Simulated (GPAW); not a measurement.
# MnRh: a ladder in the plane-wave cutoff

Two starts of MnRh are run at each rung of the plane-wave cutoff. Which rung is enough?

Main program and level: GPAW 26.7.0; LDA; plane waves with GPAW's PAW setups, scalar-relativistic.

### 1. The starting structure

The structure is tetragonal, space group P4/mmm (No. 123). Conventional cell: a = 2.779 Å, b = 2.779 Å, c = 3.560 Å, α = 90.00°, β = 90.00°, γ = 90.00°. Nearest to Mn lie 8 Rh at 2.65 Å and 4 Mn at 2.78 Å. Rh has 8 Mn at 2.65 Å and 4 Rh at 2.78 Å nearest. Farther neighbours are not listed.

### 2. Rung 1 (250 eV), start ferro +

The ladder starts at a low cutoff and climbs, to see from where on the results stand still.

File order1.py:

```python
import json
import numpy as np
from ase import Atoms
from ase.parallel import paropen, parprint
from gpaw import GPAW

atoms = Atoms(['Mn', 'Rh'],
    cell=[[2.77892965, 0.0, 0.0],
         [0.0, 2.77892965, 0.0],
         [0.0, 0.0, 3.56]],
    scaled_positions=[[0.0, 0.0, 0.0],
         [0.5, 0.5, 0.5]],
    pbc=True,
    magmoms=[3.5, 0.0])
atoms.calc = GPAW(mode={'name': 'pw', 'ecut': 250},
    xc='LDA',
    kpts={'size': (10, 10, 10), 'gamma': True},
    occupations={'name': 'fermi-dirac', 'width': 0.05},
    convergence={'density': 0.001, 'energy': 1e-05},
    maxiter=200,
    symmetry={'tolerance': 1e-4},
    txt='order1.txt')
e = atoms.get_potential_energy(force_consistent=True)
res = {'free_energy': e, 'energy_sigma0': atoms.get_potential_energy(), 'fermi_energy': atoms.calc.get_fermi_level()}
res['moments'] = atoms.get_magnetic_moments().tolist()
res['total'] = atoms.get_magnetic_moment()
parprint('site moments (muB):', np.round(res['moments'], 3))
parprint(f"total moment: {res['total']:.3f} muB")
parprint(f'free energy: {e:.6f} eV')
atoms.calc.write('order1.gpw')
with paropen('results.json', 'w') as f:
    json.dump(res, f)
```

Started as:

```console
OMP_NUM_THREADS=1 python3 order1.py > order1.log
```

The log of the run:

```text
site moments (muB): [2.831 0.03 ]
total moment: 3.011 muB
free energy: -18.623587 eV

--- order1.txt ---
Input parameters:
  mode=PW(ecut=250),
  convergence={'density': 0.001, 'energy': 1e-05},
  kpts=MonkhorstPack(size=(10, 10, 10), gamma=True),
  maxiter=200,
  occupations=Occupations(name='fermi-dirac', width=0.05),
  symmetry=Symmetry(tolerance=0.0001),
  xc=XC(name='LDA')

Diagonalizing LCAO Hamiltonian
Converting LCAO to pw mode
   .------.
  /|      |
 * |      |
 | |  Rh  |
 | .------.
 |/      /
 Mn-----*

Atoms  # Å, Bohr magnetons
|   | symbol |        x |        y |        z |    initial magnetic moments |
|---|--------|----------|----------|----------|-----------------------------|
| 0 |     Mn | 0.000000 | 0.000000 | 0.000000 | ( 0.0000,  0.0000,  3.5000) |
| 1 |     Rh | 1.389465 | 1.389465 | 1.780000 | ( 0.0000,  0.0000,  0.0000) |

Unit cell  # Å
| periodic |        x |        y |        z |  lengths |    angles |
|----------|----------|----------|----------|----------|-----------|
|      yes | 2.778930 | 0.000000 | 0.000000 | 2.778930 | 90.000000 |
|      yes | 0.000000 | 2.778930 | 0.000000 | 2.778930 | 90.000000 |
|      yes | 0.000000 | 0.000000 | 3.560000 | 3.560000 | 90.000000 |

Number of symmetries: 16

BZ-sampling:
  Number of BZ points: 1000
  Number of IBZ points: 126

  Monkhorst-Pack size: [10, 10, 10]
  Monkhorst-Pack shift: [0.05, 0.05, 0.05]

Plane wave coefficients: 255
Cutoff: 250.0 eV

Spin-components: 2 (collinear spins)
Bands:           25
Projectors:      12
Spin-degeneracy: 1
Datatype:        complex128

Parallelization:
  kpt:    1
  domain: 1
  band:   1

Density:
  Valence electrons: 30.0
  Components: 2
  Grid points: [12 12 14]
  Charge: 0.0  # |e|

Potential:
  Grid points: [12 12 14]

[... setups left out ...]
Reference energy: -161464.602208  # eV

eigensolver:
  PPCG
  Converge bands: occupied
  niter=2

density mixing:
  MSR1-Mixer
  Pratt-step length: 0.05
  Maximum mixing coefficient: 0.75
  Old densities: 10
  SVD Regularization: 0.005
  Good broyden scale: 1.0
  Trust region scale: 1.0
  Backstep threshold: 4.0
  History deletion threshold: 6.0
  Fourier metric: weight=20.0, sigma=0.015

occupation numbers:
  Fermi-Dirac:
    width: 0.0500  # eV

poisson solver:
  ecut: 2000.0  # eV

xc functional:
  name: None

convergence criteria:
- Maximum integral of absolute [dens]ity change: 0.001 electrons / valence electron
- Maximum [total energy] change in last 3 cyles: 1e-05 eV / valence electron
- Maximum integral of absolute [eigenst]ate change: 4e-08 eV^2 / valence electron
maximum number of iterations: 200

SCF iterations
|iter     |      energy | eigst |  dens |  magmom |
|---------|-------------|-------|-------|---------|
|iter:   1|       0s |  -20.733780 | -0.15 |       |  +3.5045|
|iter:   2|       5s |  -19.202092 | -2.21 | -0.79 |  +3.4430|
|iter:   3|       9s |  -18.862731 | -2.85 | -1.11 |  +3.3795|
|iter:   4|      13s |  -18.620623 | -2.48 | -1.25 |  +3.2547|
|iter:   5|      18s |  -18.610735 | -3.77 | -1.69 |  +3.2087|
|iter:   6|      22s |  -18.611158 | -3.52 | -1.83 |  +3.1037|
|iter:   7|      27s |  -18.610934 | -4.92 | -2.24 |  +3.0776|
|iter:   8|      31s |  -18.611480 | -5.27 | -2.57 |  +3.0471|
|iter:   9|      36s |  -18.611526 | -6.07 | -2.98 |  +3.0254|
|iter:  10|      41s |  -18.611487c| -6.66 | -3.26c|  +3.0183|
|iter:  11|      45s |  -18.611464c| -7.16 | -3.59c|  +3.0130|
|iter:  12|      50s |  -18.611458c| -8.15c| -3.96c|  +3.0106|

Converged in 12 steps
Energy contributions relative to reference atoms: (reference = -161464.602208)

Energy contributions:
  Kinetic:          -0.564473
  Coulomb:          -2.371461
  Zero:              0.655909
  External:          0.000000
  Xc:              -16.319305
  Entropy:          -0.024257
  Spinorbit:         0.000000
  ----------------------------
  Free energy:     -18.623587
  Extrapolated:    -18.611458

dipole moment: (-6.331426, -6.331426, -8.110993)  # |e|*Ang

Total magnetic moment: (0.000000, 0.000000, 3.010637)

Local magnetic moments
|        x |        y |        z |
|----------|----------|----------|
| 0.000000 | 0.000000 | 2.831198 |  # Mn   0
| 0.000000 | 0.000000 | 0.030035 |  # Rh   1

Fermi level: 9.622
Eigenvalues  # (at kpt = [0.000, 0.000, 0.000])
| band index |      eig [eV] | occ [0-1] |      eig [eV] | occ [0-1] |
|------------|---------------|-----------|---------------|-----------|
|          0 |       -70.259 |     1.000 |       -67.196 |     1.000 |
|        ... |               |           |               |           |
|          6 |       -36.632 |     1.000 |       -36.258 |     1.000 |
|          7 |         1.584 |     1.000 |         1.977 |     1.000 |
|          8 |         4.183 |     1.000 |         4.827 |     1.000 |
|          9 |         4.507 |     1.000 |         4.963 |     1.000 |
|         10 |         6.949 |     1.000 |         7.746 |     1.000 |
|         11 |         6.949 |     1.000 |         7.746 |     1.000 |
|         12 |         7.633 |     1.000 |         9.088 |     1.000 |
|         13 |         8.215 |     1.000 |         9.654 |     0.343 |
|         14 |         8.931 |     1.000 |        10.971 |     0.000 |
|         15 |         9.931 |     0.002 |        11.817 |     0.000 |
|         16 |        10.237 |     0.000 |        11.949 |     0.000 |
|         17 |        10.237 |     0.000 |        11.949 |     0.000 |
|         18 |        13.594 |     0.000 |        14.022 |     0.000 |
|         19 |        21.244 |     0.000 |        21.723 |     0.000 |
|         20 |        21.244 |     0.000 |        21.723 |     0.000 |
|         21 |        21.797 |     0.000 |        22.717 |     0.000 |
|        ... |               |           |               |           |
|         24 |        31.483 |     0.000 |        31.722 |     0.000 |

No gap
No difference between direct/indirect transitions
```

The job ended after 59 s (1 MPI rank of Arm Neoverse V1, shared host; peak memory 0.16 GiB).

Read from the output:

* magnetization: 3.011 μB
* final state: ferromagnetic
* largest moment: 2.831 μB

After 12 cycles the largest moment stands at 2.83 μB.

### 3. Rung 1 (250 eV), start antiferro q=(1/2,1/2,1/2) +-

The second start gives the energy difference between the two end states, the quantity that is followed up the ladder. Its q is in fractions of the reciprocal vectors of the first run's cell.

File order2.py:

```python
import json
import numpy as np
from ase import Atoms
from ase.parallel import paropen, parprint
from gpaw import GPAW

atoms = Atoms(['Mn', 'Mn', 'Rh', 'Rh'],
    cell=[[5.5578593, 0.0, 0.0],
         [2.77892965, 2.77892965, 0.0],
         [2.77892965, 0.0, 3.56]],
    scaled_positions=[[0.0, 0.0, 0.0],
         [0.5, 0.0, 0.0],
         [0.75, 0.5, 0.5],
         [0.25, 0.5, 0.5]],
    pbc=True,
    magmoms=[3.5, -3.5, 0.0, 0.0])
atoms.calc = GPAW(mode={'name': 'pw', 'ecut': 250},
    xc='LDA',
    kpts={'size': (5, 10, 10), 'gamma': True},
    occupations={'name': 'fermi-dirac', 'width': 0.05},
    convergence={'density': 0.001, 'energy': 1e-05},
    maxiter=200,
    symmetry={'tolerance': 1e-4},
    txt='order2.txt')
e = atoms.get_potential_energy(force_consistent=True)
res = {'free_energy': e, 'energy_sigma0': atoms.get_potential_energy(), 'fermi_energy': atoms.calc.get_fermi_level()}
res['moments'] = atoms.get_magnetic_moments().tolist()
res['total'] = atoms.get_magnetic_moment()
parprint('site moments (muB):', np.round(res['moments'], 3))
parprint(f"total moment: {res['total']:.3f} muB")
parprint(f'free energy: {e:.6f} eV')
atoms.calc.write('order2.gpw')
with paropen('results.json', 'w') as f:
    json.dump(res, f)
```

Started as:

```console
OMP_NUM_THREADS=1 python3 order2.py > order2.log
```

The log of the run:

```text
UserWarning: Initial realspace grid (21,15,18) inconsistent with symmetries.
UserWarning: Using symmetrized grid: (21,21,21).

site moments (muB): [ 2.713 -2.713  0.     0.   ]
total moment: -0.000 muB
free energy: -37.642710 eV

--- order2.txt ---
Input parameters:
  mode=PW(ecut=250),
  convergence={'density': 0.001, 'energy': 1e-05},
  kpts=MonkhorstPack(size=(5, 10, 10), gamma=True),
  maxiter=200,
  occupations=Occupations(name='fermi-dirac', width=0.05),
  symmetry=Symmetry(tolerance=0.0001),
  xc=XC(name='LDA')

Diagonalizing LCAO Hamiltonian
Converting LCAO to pw mode

                  Rh     Rh

       Mn     Mn

Atoms  # Å, Bohr magnetons
|   | symbol |        x |        y |        z |    initial magnetic moments |
|---|--------|----------|----------|----------|-----------------------------|
| 0 |     Mn | 0.000000 | 0.000000 | 0.000000 | ( 0.0000,  0.0000,  3.5000) |
| 1 |     Mn | 2.778930 | 0.000000 | 0.000000 | ( 0.0000,  0.0000, -3.5000) |
| 2 |     Rh | 6.947324 | 1.389465 | 1.780000 | ( 0.0000,  0.0000,  0.0000) |
| 3 |     Rh | 4.168394 | 1.389465 | 1.780000 | ( 0.0000,  0.0000,  0.0000) |

Number of symmetries: 8

BZ-sampling:
  Number of BZ points: 500
  Number of IBZ points: 108

  Monkhorst-Pack size: [5, 10, 10]
  Monkhorst-Pack shift: [0.0, 0.05, 0.05]

Plane wave coefficients: 504
Cutoff: 250.0 eV

Spin-components: 2 (collinear spins)
Bands:           40
Projectors:      24
Spin-degeneracy: 1
Datatype:        complex128

Parallelization:
  kpt:    1
  domain: 1
  band:   1

Density:
  Valence electrons: 60.0
  Components: 2
  Grid points: [21 21 21]
  Charge: 0.0  # |e|

Potential:
[...]
|iter:  14|     249s |  -37.621840c| -7.59c| -4.65c|  -0.0000|

Converged in 14 steps
Energy contributions relative to reference atoms: (reference = -322929.204415)

Energy contributions:
  Kinetic:          -6.337626
  Coulomb:          -0.641249
  Zero:              1.319927
  External:          0.000000
  Xc:              -31.942021
  Entropy:          -0.041741
  Spinorbit:         0.000000
  ----------------------------
  Free energy:     -37.642710
  Extrapolated:    -37.621840

dipole moment: (-38.035697, -12.678566, -16.242115)  # |e|*Ang

Total magnetic moment: (0.000000, 0.000000, -0.000003)

Local magnetic moments
|        x |        y |         z |
|----------|----------|-----------|
| 0.000000 | 0.000000 |  2.712973 |  # Mn   0
| 0.000000 | 0.000000 | -2.712979 |  # Mn   1
| 0.000000 | 0.000000 |  0.000002 |  # Rh   2
| 0.000000 | 0.000000 |  0.000002 |  # Rh   3

Fermi level: 9.516
Eigenvalues  # (at kpt = [0.000, 0.000, 0.000])
| band index |      eig [eV] | occ [0-1] |      eig [eV] | occ [0-1] |
|------------|---------------|-----------|---------------|-----------|
|          0 |       -70.256 |     1.000 |       -70.256 |     1.000 |
|        ... |               |           |               |           |
|         21 |         6.927 |     1.000 |         6.927 |     1.000 |
|         22 |         6.927 |     1.000 |         6.927 |     1.000 |
|         23 |         8.035 |     1.000 |         8.035 |     1.000 |
|         24 |         8.049 |     1.000 |         8.049 |     1.000 |
[...]
|         34 |        11.200 |     0.000 |        11.199 |     0.000 |
|         35 |        13.810 |     0.000 |        13.810 |     0.000 |
|         36 |        18.220 |     0.000 |        18.220 |     0.000 |
|        ... |               |           |               |           |
|         39 |        18.574 |     0.000 |        18.574 |     0.000 |

No gap
No difference between direct/indirect transitions
```

Wall time 4.8 min (1 MPI rank); peak memory 0.26 GiB.

Spin moment in the augmentation sphere by atom:

```tsv
atom	spin moment in the augmentation sphere (μB)
Mn1	2.71
Mn2	-2.71
Rh3	0.00
Rh4	0.00
```

Read from the output:

```yaml
magnetization: 0 μB
final_state: antiferromagnetic
```

This start lies -197.8 meV a seeded atom from the first; its largest moment is 2.71 μB.

### 4. Rung 2 (325 eV), start ferro +

order1.py is the script of step 2 with these lines changed:

```diff
@@ -14,3 +14,3 @@
     magmoms=[3.5, 0.0])
-atoms.calc = GPAW(mode={'name': 'pw', 'ecut': 250},
+atoms.calc = GPAW(mode={'name': 'pw', 'ecut': 325},
     xc='LDA',
```

Started as:

```console
OMP_NUM_THREADS=1 python3 order1.py > order1.log
```

The log of the run:

```text
site moments (muB): [2.86  0.039]
total moment: 3.051 muB
free energy: -19.064658 eV

--- order1.txt ---
Input parameters:
  mode=PW(ecut=325),
  convergence={'density': 0.001, 'energy': 1e-05},
  kpts=MonkhorstPack(size=(10, 10, 10), gamma=True),
  maxiter=200,
  occupations=Occupations(name='fermi-dirac', width=0.05),
  symmetry=Symmetry(tolerance=0.0001),
  xc=XC(name='LDA')

Diagonalizing LCAO Hamiltonian
[...]
|          9 |         4.494 |     1.000 |         4.967 |     1.000 |
[...]
|         19 |        21.218 |     0.000 |        21.700 |     0.000 |
|         20 |        21.218 |     0.000 |        21.700 |     0.000 |
|         21 |        21.757 |     0.000 |        22.687 |     0.000 |
|        ... |               |           |               |           |
|         24 |        31.468 |     0.000 |        31.713 |     0.000 |

No gap
No difference between direct/indirect transitions


[key lines of the parts left out:]
Free energy:     -19.064658
Converged in 12 steps
dipole moment: (-6.330526, -6.330526, -8.109840)  # |e|*Ang
Fermi level: 9.589
```

Run time: 61 s. Hardware: 1 MPI rank; peak memory 0.18 GiB.

Numbers from this step:

| Property | Result |
| --- | --- |
| magnetization | 3.051 μB |
| final state | ferromagnetic |
| largest moment | 2.860 μB |

The largest moment moves by +0.03 μB from rung 1, at 1.0 times its CPU time.

### 5. Rung 2 (325 eV), start antiferro q=(1/2,1/2,1/2) +-

order2.py is the script of step 3 with these lines changed:

```diff
@@ -16,3 +16,3 @@
     magmoms=[3.5, -3.5, 0.0, 0.0])
-atoms.calc = GPAW(mode={'name': 'pw', 'ecut': 250},
+atoms.calc = GPAW(mode={'name': 'pw', 'ecut': 325},
     xc='LDA',
```

Started as:

```console
OMP_NUM_THREADS=1 python3 order2.py > order2.log
```

The log of the run:

```text
UserWarning: Initial realspace grid (24,18,20) inconsistent with symmetries.
UserWarning: Using symmetrized grid: (24,24,24).

site moments (muB): [ 2.738 -2.738  0.     0.   ]
total moment: 0.000 muB
free energy: -38.522329 eV

--- order2.txt ---
Input parameters:
  mode=PW(ecut=325),
  convergence={'density': 0.001, 'energy': 1e-05},
  kpts=MonkhorstPack(size=(5, 10, 10), gamma=True),
  maxiter=200,
[...]
|         24 |         8.026 |     1.000 |         8.027 |     1.000 |
[...]
|         34 |        11.173 |     0.000 |        11.174 |     0.000 |
|         35 |        13.801 |     0.000 |        13.801 |     0.000 |
|         36 |        18.205 |     0.000 |        18.205 |     0.000 |
|        ... |               |           |               |           |
|         39 |        18.516 |     0.000 |        18.790 |     0.000 |

No gap
No difference between direct/indirect transitions


[key lines of the parts left out:]
Free energy:     -38.522329
Converged in 12 steps
dipole moment: (-38.030428, -12.676829, -16.239890)  # |e|*Ang
Fermi level: 9.482
```

Wall time 5.1 min (1 MPI rank); peak memory 0.31 GiB.

Numbers from this step:

| Quantity | Value |
| --- | --- |
| magnetization | 0 μB |
| final state | antiferromagnetic |
| largest moment | 2.738 μB |

This start lies -196.5 meV a seeded atom from the first, a change of +1.3 meV since rung 1; its largest moment is 2.74 μB.

### 6. Rung 3 (400 eV), start ferro +

order1.py is the script of step 4 with these lines changed:

```diff
@@ -14,3 +14,3 @@
     magmoms=[3.5, 0.0])
-atoms.calc = GPAW(mode={'name': 'pw', 'ecut': 325},
+atoms.calc = GPAW(mode={'name': 'pw', 'ecut': 400},
     xc='LDA',
```

Started as:

```console
OMP_NUM_THREADS=1 python3 order1.py > order1.log
```

The log of the run:

```text
site moments (muB): [2.87 0.04]
total moment: 3.061 muB
free energy: -19.255015 eV

--- order1.txt ---
Input parameters:
  mode=PW(ecut=400),
  convergence={'density': 0.001, 'energy': 1e-05},
  kpts=MonkhorstPack(size=(10, 10, 10), gamma=True),
  maxiter=200,
  occupations=Occupations(name='fermi-dirac', width=0.05),
  symmetry=Symmetry(tolerance=0.0001),
  xc=XC(name='LDA')

Diagonalizing LCAO Hamiltonian
[...]
|          9 |         4.486 |     1.000 |         4.960 |     1.000 |
[...]
|         19 |        21.213 |     0.000 |        21.697 |     0.000 |
|         20 |        21.213 |     0.000 |        21.697 |     0.000 |
|         21 |        21.733 |     0.000 |        22.665 |     0.000 |
|        ... |               |           |               |           |
|         24 |        31.461 |     0.000 |        31.707 |     0.000 |

No gap
No difference between direct/indirect transitions


[key lines of the parts left out:]
Free energy:     -19.255015
Converged in 12 steps
dipole moment: (-6.330790, -6.330790, -8.110178)  # |e|*Ang
Fermi level: 9.576
```

Run time: 81 s. Hardware: 1 MPI rank; peak memory 0.2 GiB.

This step gave:

- magnetization: 3.061 μB
- final state: ferromagnetic
- largest moment: 2.870 μB

The largest moment moves by +0.01 μB from rung 2, at 1.3 times its CPU time.

### 7. Rung 3 (400 eV), start antiferro q=(1/2,1/2,1/2) +-

order2.py is the script of step 5 with these lines changed:

```diff
@@ -16,3 +16,3 @@
     magmoms=[3.5, -3.5, 0.0, 0.0])
-atoms.calc = GPAW(mode={'name': 'pw', 'ecut': 325},
+atoms.calc = GPAW(mode={'name': 'pw', 'ecut': 400},
     xc='LDA',
```

Started as:

```console
OMP_NUM_THREADS=1 python3 order2.py > order2.log
```

The log of the run:

```text
UserWarning: Initial realspace grid (27,20,21) inconsistent with symmetries.
UserWarning: Using symmetrized grid: (27,27,27).

site moments (muB): [ 2.749 -2.748 -0.    -0.   ]
total moment: 0.000 muB
free energy: -38.903538 eV

--- order2.txt ---
Input parameters:
  mode=PW(ecut=400),
  convergence={'density': 0.001, 'energy': 1e-05},
  kpts=MonkhorstPack(size=(5, 10, 10), gamma=True),
  maxiter=200,
[...]
|         24 |         8.018 |     1.000 |         8.018 |     1.000 |
[...]
|         34 |        11.164 |     0.000 |        11.164 |     0.000 |
|         35 |        13.798 |     0.000 |        13.798 |     0.000 |
|         36 |        18.199 |     0.000 |        18.199 |     0.000 |
|        ... |               |           |               |           |
|         39 |        18.498 |     0.000 |        18.498 |     0.000 |

No gap
No difference between direct/indirect transitions


[key lines of the parts left out:]
Free energy:     -38.903538
Converged in 16 steps
dipole moment: (-38.031753, -12.677254, -16.240434)  # |e|*Ang
Fermi level: 9.469
```

It took 11 min on 1 MPI rank; peak memory 0.37 GiB.

Numbers from this step:

```
magnetization  : 0 μB
final state    : antiferromagnetic
largest moment : 2.749 μB
```

This start lies -196.8 meV a seeded atom from the first, a change of -0.2 meV since rung 2; its largest moment is 2.75 μB.

[end of part 1 of 2]

[Logs and program files are shortened in this print: banners, set-up blocks, solver, clock and traceback lines can be left out without a mark of their own.]

[Logs are printed without paths, hosts, clocks, repeated set-up lines and the standing remarks that a program may print on its own settings, such as how far it seeks lower states.]

[Hosts, paths, dates, database ids (printed as entryN), source tags and the programs' standing remarks are cut or masked in the printed files.]

[Where a cell is said to come from a database of computed structures, the database is the Materials Project.]
